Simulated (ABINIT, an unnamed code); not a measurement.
# How the form of the self-energy moves the gap of KI (Cmcm)

How much does the gap of KI (Cmcm) depend on the approximation to the self-energy?

Calculated with ABINIT 10.8.3; LDA and many-body steps on it, plane waves.

## 1. The starting structure

The structure is orthorhombic, space group Cmcm (No. 63). The conventional cell has a = 5.025 Å, b = 8.510 Å, c = 8.677 Å, α = 90.00°, β = 90.00°, γ = 90.00°. Nearest to K lie 6 I at 3.59 to 3.62 Å. Nearest to I lie 6 K at 3.59 to 3.62 Å. Farther neighbours and most contacts between anions are not listed.

The cell and positions are those that the Materials Project relaxed with its own functionals (PBE, PBE+U or r2SCAN), kept fixed. This is not the form that KI usually takes at ambient conditions. Spin-orbit coupling is left out unless a step names it.

## 2. Empty states on the mesh, 3×3×1 mesh, 347 bands

This step: ABINIT 10.8.3; DFT, LDA, plane waves, norm-conserving pseudopotentials.

The sums over transitions need many empty states on a uniform mesh; this step solves for them.

Contents of run.abi:

```
acell 3*1.0 Angstrom
rprim 
  2.512660000000 -4.255227000000 0.000000000000
  2.512660000000 4.255227000000 0.000000000000
  0.000000000000 0.000000000000 8.676589000000
ntypat 2
znucl 19 53
natom 4
typat 1 1 2 2
xred 
  0.500000000000 0.500000000000 0.500000000000
  0.500000000000 0.500000000000 0.000000000000
  0.840230000000 0.159770000000 0.250000000000
  0.159770000000 0.840230000000 0.750000000000
pp_dirpath "pseudos"
pseudos "K.upf, I.upf"
ecut 32
ngkpt 3 3 1
nshiftk 1
shiftk 0 0 0
kptopt 1
chksymbreak 0
iscf -2
irdden 1
istwfk *1
nband 347
nbdbuf 30
tolwfr 1e-09
nstep 60
prtvol 0
indata_prefix "in"
outdata_prefix "out"
tmpdata_prefix "tmp"
```

Launch:

```bash
OMP_NUM_THREADS=1 mpirun -n 4 abinit run.abi > log
```

Numbers of over 12 decimals in the logs are rounded to 6 here.

Output:

```text
.Version 10.8.3 of ABINIT. v10.8.2 released Aug 2026.

 Symmetries : space group Cm c m (# 63); Bravais oC (1-face-center ortho.)
[... echo of the input left out ...]
== DATASET  1 ==================================================================
-   mpi_nproc: 4, omp_nthreads: 1 (-1 if OMP is not activated)

--- !DatasetInfo
iteration_state: {dtset: 1, }
dimensions: {natom: 4, nkpt: 4, mband: 347, nsppol: 1, nspinor: 1, nspden: 1, mpw: 10852, }
cutoff_energies: {ecut:  32.0, pawecutdg:  -1.0, }
[...]
2.80825    2.83060    2.83496    2.83798    2.84030    2.84941    2.85375    2.88516
   2.89121    2.89133    2.90509    2.90813    2.92355    2.92511    2.94231    2.94653
   2.95025    2.95606    2.97348
 prteigrs : prtvol=0 or 1, do not print more k-points.

== END DATASET(S) ==============================================================
================================================================================

 -outvars: echo values of variables after computation  --------
            nband         347
             nkpt           4
          spgroup          63
 [... the other variables as echoed above ...]

 Calculation completed.
```

The job ended after 4.1 min (4 MPI ranks of Arm Neoverse V1, shared host; peak memory 0.66 GiB).

Numbers from this step:

```
gap                                                           : 3.387 eV
k of the valence top                                          : 0, 0, 0
k of the conduction bottom                                    : 0, 0, 0
least direct gap                                              : 3.387 eV
k points computed                                             : 4
lowest point of the top converged band, above the valence top : 75.0553 eV
```

On this mesh the gap is 3.387 eV.

The density comes from a self-consistent run that is not shown.

## 3. Screening, 3×3×1 mesh, 138 bands, screening to 114.3 eV

The RPA dielectric matrix is built and inverted for each q.

This step: RPA screening on LDA, plane waves, norm-conserving pseudopotentials.

run.abi: that of step 2 with these lines changed.

```diff
@@ -22,10 +22,11 @@
 chksymbreak 0
-iscf -2
-irdden 1
 istwfk *1
-nband 347
-nbdbuf 30
-tolwfr 1e-09
-nstep 60
-prtvol 0
+occopt 1
+irdwfk 1
+optdriver 3
+nband 138
+ecuteps 4.2
+inclvkb 2
+awtr 1
+symchi 1
 indata_prefix "in"
```

Output:

```text
.Version 10.8.3 of ABINIT. v10.8.2 released Aug 2026.

 Symmetries : space group Cm c m (# 63); Bravais oC (1-face-center ortho.)
[... echo of the input left out ...]
== DATASET  1 ==================================================================
-   mpi_nproc: 4, omp_nthreads: 1 (-1 if OMP is not activated)

--- !DatasetInfo
iteration_state: {dtset: 1, }
dimensions: {natom: 4, nkpt: 4, mband: 138, nsppol: 1, nspinor: 1, nspden: 1, mpw: 10852, }
cutoff_energies: {ecut:  32.0, pawecutdg:  -1.0, }
electrons: {nelect:   3.20000000E+01, charge:   0.00000000E+00, occopt:   1.00000000E+00, tsmear:   1.00000000E-02, }

 SCREENING: Calculation of the susceptibility and dielectric matrices

 Based on a program developped by R.W. Godby, V. Olevano, G. Onida, and L. Reining.
 Incorporated in ABINIT by V. Olevano, G.-M. Rignanese, and M. Torrent.
.Using double precision arithmetic ; gwpc =  8

[... cell and pseudopotentials left out ...]
--------------------------------------------------------------------------------

 ==== K-mesh for the wavefunctions ====
 Number of points in the irreducible wedge :     4
[... list of points left out ...]
 Together with  8 symmetry operations and time-reversal symmetry
 yields     9 points in the full Brillouin Zone.

 ==== Q-mesh for the screening function ====
 Number of points in the irreducible wedge :     4
[... list of points left out ...]
 Together with  8 symmetry operations and time-reversal symmetry
 yields     9 points in the full Brillouin Zone.

 setmesh: FFT mesh size selected  =    30x   30x   60
          total number of points  =        54000

 vcoul_init : cutoff-mode = AUXILIARY_FUNCTION
 q-points for optical limit:   1
     1)      0.000010    0.000020    0.000030

- screening: taking advantage of time-reversal symmetry
- Maximum band index for partially occupied states nbvw = 16
- Remaining bands to be divided among processors   nbcw = 122
- Number of bands treated by each node ~30

 Number of electrons calculated from density =   32.0000; Expected =   32.0000
 average of density, n =  0.025557
 r_s =    2.1060
 omega_plasma =   15.4211 [eV]

 calculating chi0 at frequencies [eV] :
  1    0.000000E+00    0.000000E+00
  2    0.000000E+00    1.542107E+01

--------------------------------------------------------------------------------
  q-point number  1        q = ( 0.000000, 0.000000, 0.000000) [r.l.u.]
--------------------------------------------------------------------------------
[... chi0 elements left out ...]
 For q-point:  0.000010 0.000020 0.000030
  dielectric constant =   2.9171
  dielectric constant without local fields =   3.5519

  Average fulfillment of the sum rule on Im[epsilon] for q-point    1 :     74.15  [%]
[... wings left out ...]
  q-point number  2        q = ( 0.333333, 0.000000, 0.000000) [r.l.u.]
--------------------------------------------------------------------------------
[... chi0 elements left out ...]
  Average fulfillment of the sum rule on Im[epsilon] for q-point    2 :     78.24  [%]

 [... 2 further q-points ...]
```

Elapsed: 33 s, on 4 MPI ranks; peak memory 1.2 GiB; 2.2 min of CPU time.

This step gave:

| Item | Value |
| --- | --- |
| ε∞ with local fields, on this mesh, along the program's q direction | 2.917 |
| the same without local fields | 3.552 |
| plasma frequency | 15.42 eV |
| plane waves in the screening matrix | 533 |

Local fields lower ε∞ by 18 %. On a Γ-centred mesh this coarse the value itself is usually too large, while a short band sum pulls it down.

## 4. G0W0, Godby-Needs plasmon pole

The self-energy is evaluated for the states that the input lists, and the levels follow from it, in one-shot runs by the linearised quasiparticle equation.

This step: G0W0 on LDA, plane waves, norm-conserving pseudopotentials.

run.abi: that of step 3 with these lines changed.

```diff
@@ -25,8 +25,15 @@
 irdwfk 1
-optdriver 3
+optdriver 4
 nband 138
+gwcalctyp 0
+ecutsigx 32
+symsigma 1
+nkptgw 1
+kptgw 
+  0.0000000000 0.0000000000 0.0000000000
+bdgw 
+  15 18
 ecuteps 4.2
-inclvkb 2
-awtr 1
-symchi 1
+irdscr 1
+ppmodel 1
 indata_prefix "in"
```

Output:

```text
.Version 10.8.3 of ABINIT. v10.8.2 released Aug 2026.

 Symmetries : space group Cm c m (# 63); Bravais oC (1-face-center ortho.)
[... echo of the input left out ...]
== DATASET  1 ==================================================================
-   mpi_nproc: 4, omp_nthreads: 1 (-1 if OMP is not activated)

--- !DatasetInfo
iteration_state: {dtset: 1, }
dimensions: {natom: 4, nkpt: 4, mband: 138, nsppol: 1, nspinor: 1, nspden: 1, mpw: 10852, }
cutoff_energies: {ecut:  32.0, pawecutdg:  -1.0, }
electrons: {nelect:   3.20000000E+01, charge:   0.00000000E+00, occopt:   1.00000000E+00, tsmear:   1.00000000E-02, }

 SIGMA: Calculation of the GW corrections

 Based on a program developped by R.W. Godby, V. Olevano, G. Onida, and L. Reining.
 Incorporated in ABINIT by V. Olevano, G.-M. Rignanese, and M. Torrent.
.Using double precision arithmetic ; gwpc =  8

[... cell and pseudopotentials left out ...]
--------------------------------------------------------------------------------

 ==== K-mesh for the wavefunctions ====
 Number of points in the irreducible wedge :     4
[... list of points left out ...]
 Together with  8 symmetry operations and time-reversal symmetry
 yields     9 points in the full Brillouin Zone.

 ==== Q-mesh for screening function ====
 Number of points in the irreducible wedge :     4
[... list of points left out ...]
 Together with  8 symmetry operations and time-reversal symmetry
 yields     9 points in the full Brillouin Zone.

 vcoul_init : cutoff-mode = AUXILIARY_FUNCTION
 q-points for optical limit:   1
     1)      0.000010    0.000020    0.000030
 setmesh: FFT mesh size selected  =    45x   45x   90
          total number of points  =       182250

 Number of electrons calculated from density =   32.0000; Expected =   32.0000
 average of density, n =  0.025557
 r_s =    2.1060
 omega_plasma =   15.4211 [eV]

 === KS Band Gaps ===
  >>>> For spin  1
   Minimum direct gap =   3.3866 [eV], located at k-point      :   0.0000  0.0000  0.0000
   Fundamental gap    =   3.3866 [eV], Top of valence bands at :   0.0000  0.0000  0.0000
                                       Bottom of conduction at :   0.0000  0.0000  0.0000
 SIGMA fundamental parameters:
 PLASMON POLE MODEL  1
 number of plane-waves for SigmaX                10785
 number of plane-waves for SigmaC and W            533
 number of plane-waves for wavefunctions         10785
 number of bands                                   138
 number of independent spin polarizations            1
 number of spinorial components                      1
 number of k-points in IBZ                           4
 number of q-points in IBZ                           4
 number of symmetry operations                       8
 number of k-points in BZ                            9
 number of q-points in BZ                            9
 number of frequencies for dSigma/dE                 9
 frequency step for dSigma/dE [eV]                0.25
 number of omega for Sigma on real axis              0
 max omega for Sigma on real axis  [eV]           0.00
 zcut for avoiding poles [eV]                     0.10

 EPSILON^-1 parameters (SCR file):
 dimension of the eps^-1 matrix on file            533
 dimension of the eps^-1 matrix used               533
 number of plane-waves for wavefunctions         10785
 number of bands                                   138
 number of q-points in IBZ                           4
 number of frequencies                               2
 number of real frequencies                          1
 number of imag frequencies                          1

 matrix elements of self-energy operator (all in [eV])

 Perturbative Calculation

--- !SelfEnergy_ee
iteration_state: {dtset: 1, }
kpoint     : [   0.000,    0.000,    0.000, ]
spin       : 1
KS_gap     :    3.387
QP_gap     :    5.562
Delta_QP_KS:    2.175
data: !SigmaeeData |
     Band     E0 <VxcDFT>   SigX SigC(E0)      Z dSigC/dE  Sig(E)    E-E0       E
       15  -0.300 -11.028 -14.079   1.636   0.805  -0.243 -12.167  -1.139  -1.439
       16  -0.235 -11.039 -14.083   1.635   0.805  -0.242 -12.173  -1.134  -1.369
       17   3.152  -6.784  -2.828  -2.723   0.844  -0.184  -5.743   1.041   4.193
       18   4.942  -6.642  -2.781  -2.722   0.841  -0.190  -5.685   0.957   5.899

== END DATASET(S) ==============================================================
================================================================================

 -outvars: echo values of variables after computation  --------
           etotal      0.0000000000E+00
            nband         138
             nkpt           4
          spgroup          63
 [... the other variables as echoed above ...]

 Calculation completed.
```

The job ended after 11 s (4 MPI ranks; peak memory 1.1 GiB).

Numbers from this step:

```
G0W0 gap on the points computed              : 5.562 eV
starting gap on the mesh                     : 3.387 eV
k of the valence top                         : 0, 0, 0
k of the conduction bottom                   : 0, 0, 0
Z at the valence top                         : 0.805
Z at the conduction bottom                   : 0.844
least direct G0W0 gap on the computed points : 5.562 eV
```

The gap on the mesh goes from 3.39 eV to 5.56 eV, a correction of +2.18 eV.

## 5. G0W0, Hybertsen-Louie plasmon pole

run.abi: that of step 4 with these lines changed.

```diff
@@ -37,3 +37,3 @@
 irdscr 1
-ppmodel 1
+ppmodel 2
 indata_prefix "in"
```

Output:

```text
.Version 10.8.3 of ABINIT. v10.8.2 released Aug 2026.

 Symmetries : space group Cm c m (# 63); Bravais oC (1-face-center ortho.)
[... echo of the input left out ...]
== DATASET  1 ==================================================================
-   mpi_nproc: 4, omp_nthreads: 1 (-1 if OMP is not activated)

--- !DatasetInfo
iteration_state: {dtset: 1, }
dimensions: {natom: 4, nkpt: 4, mband: 138, nsppol: 1, nspinor: 1, nspden: 1, mpw: 10852, }
cutoff_energies: {ecut:  32.0, pawecutdg:  -1.0, }
electrons: {nelect:   3.20000000E+01, charge:   0.00000000E+00, occopt:   1.00000000E+00, tsmear:   1.00000000E-02, }

 SIGMA: Calculation of the GW corrections

 Based on a program developped by R.W. Godby, V. Olevano, G. Onida, and L. Reining.
 Incorporated in ABINIT by V. Olevano, G.-M. Rignanese, and M. Torrent.
.Using double precision arithmetic ; gwpc =  8

[... cell and pseudopotentials left out ...]
--------------------------------------------------------------------------------

 ==== K-mesh for the wavefunctions ====
 Number of points in the irreducible wedge :     4
[... list of points left out ...]
 Together with  8 symmetry operations and time-reversal symmetry
 yields     9 points in the full Brillouin Zone.

 ==== Q-mesh for screening function ====
 Number of points in the irreducible wedge :     4
[... list of points left out ...]
 Together with  8 symmetry operations and time-reversal symmetry
 yields     9 points in the full Brillouin Zone.

 vcoul_init : cutoff-mode = AUXILIARY_FUNCTION
 q-points for optical limit:   1
     1)      0.000010    0.000020    0.000030
 setmesh: FFT mesh size selected  =    45x   45x   90
          total number of points  =       182250

 Number of electrons calculated from density =   32.0000; Expected =   32.0000
[...]
number of k-points in IBZ                           4
 number of q-points in IBZ                           4
 number of symmetry operations                       8
 number of k-points in BZ                            9
 number of q-points in BZ                            9
 number of frequencies for dSigma/dE                 9
 frequency step for dSigma/dE [eV]                0.25
 number of omega for Sigma on real axis              0
 max omega for Sigma on real axis  [eV]           0.00
 zcut for avoiding poles [eV]                     0.10

 EPSILON^-1 parameters (SCR file):
 dimension of the eps^-1 matrix on file            533
 dimension of the eps^-1 matrix used               533
 number of plane-waves for wavefunctions         10785
 number of bands                                   138
 number of q-points in IBZ                           4
 number of frequencies                               2
 number of real frequencies                          1
 number of imag frequencies                          1

 matrix elements of self-energy operator (all in [eV])

 Perturbative Calculation

--- !SelfEnergy_ee
iteration_state: {dtset: 1, }
kpoint     : [   0.000,    0.000,    0.000, ]
spin       : 1
KS_gap     :    3.387
QP_gap     :    5.636
Delta_QP_KS:    2.249
data: !SigmaeeData |
     Band     E0 <VxcDFT>   SigX SigC(E0)      Z dSigC/dE  Sig(E)    E-E0       E
       15  -0.300 -11.028 -14.079   1.447   0.846  -0.182 -12.385  -1.357  -1.657
       16  -0.235 -11.039 -14.083   1.446   0.846  -0.182 -12.391  -1.352  -1.587
       17   3.152  -6.784  -2.828  -2.927   0.872  -0.146  -5.887   0.897   4.049
       18   4.942  -6.642  -2.781  -2.777   0.874  -0.144  -5.695   0.947   5.889

== END DATASET(S) ==============================================================
================================================================================

 -outvars: echo values of variables after computation  --------
           etotal      0.0000000000E+00
            nband         138
             nkpt           4
          spgroup          63
 [... the other variables as echoed above ...]

 Calculation completed.
```

Elapsed: 11 s, on 4 MPI ranks; peak memory 1.1 GiB; 43 s of CPU time.

This step gave:

| Quantity | Value |
| --- | --- |
| G0W0 gap on the points computed | 5.636 eV |
| starting gap on the mesh | 3.387 eV |
| k of the valence top | 0, 0, 0 |
| k of the conduction bottom | 0, 0, 0 |
| Z at the valence top | 0.846 |
| Z at the conduction bottom | 0.872 |
| least direct G0W0 gap on the computed points | 5.636 eV |

Against G0W0 in ABINIT (3×3×1 mesh, 138 bands, screening to 114.3 eV, Godby-Needs plasmon pole), the gap moves by +0.074 eV.

## 6. G0W0, von der Linden-Horsch plasmon pole

run.abi: that of step 5 with these lines changed.

```diff
@@ -37,3 +37,3 @@
 irdscr 1
-ppmodel 2
+ppmodel 3
 indata_prefix "in"
```

Output:

```text
.Version 10.8.3 of ABINIT. v10.8.2 released Aug 2026.

 Symmetries : space group Cm c m (# 63); Bravais oC (1-face-center ortho.)
[... echo of the input left out ...]
== DATASET  1 ==================================================================
-   mpi_nproc: 4, omp_nthreads: 1 (-1 if OMP is not activated)

--- !DatasetInfo
iteration_state: {dtset: 1, }
dimensions: {natom: 4, nkpt: 4, mband: 138, nsppol: 1, nspinor: 1, nspden: 1, mpw: 10852, }
cutoff_energies: {ecut:  32.0, pawecutdg:  -1.0, }
[...]
16  -0.235 -11.039 -14.083   1.368   0.859  -0.165 -12.478  -1.439  -1.674
       17   3.152  -6.784  -2.828  -2.987   0.889  -0.125  -5.922   0.862   4.013
       18   4.942  -6.642  -2.781  -2.965   0.888  -0.126  -5.847   0.795   5.737

== END DATASET(S) ==============================================================
================================================================================

 -outvars: echo values of variables after computation  --------
           etotal      0.0000000000E+00
            nband         138
             nkpt           4
          spgroup          63
 [... the other variables as echoed above ...]

 Calculation completed.
```

The job ended after 10 s (4 MPI ranks; peak memory 0.93 GiB).

This step gave:

```
G0W0 gap on the points computed              : 5.687 eV
starting gap on the mesh                     : 3.387 eV
k of the valence top                         : 0, 0, 0
k of the conduction bottom                   : 0, 0, 0
least direct G0W0 gap on the computed points : 5.687 eV
```

Against G0W0 in ABINIT (3×3×1 mesh, 138 bands, screening to 114.3 eV, Godby-Needs plasmon pole), the gap moves by +0.125 eV.

[end of part 1 of 2]

[Paths, hosts, dates, memory and timing lines, banners, echoed tables and standing remarks are left out of the program output.]

[Logs are printed without paths, hosts, clocks, repeated set-up lines and the standing remarks that a program may print on its own settings, such as how far it seeks lower states.]

[Runs of the session that timed out or met a known fault of the program may be left out.]

[Hosts, paths, dates, database ids (printed as entryN), source tags and the programs' standing remarks are cut or masked in the printed files.]

[G0W0 gaps are taken among the corrected bands and points alone; a level outside them can change the order at an edge.]

[Where the unnamed code stands beside ABINIT at settings called matched, ABINIT's density can come from a denser mesh and the files from another edition; pairs whose starting gaps differed by over 0.03 eV were left out, so agreement reads better than it is.]
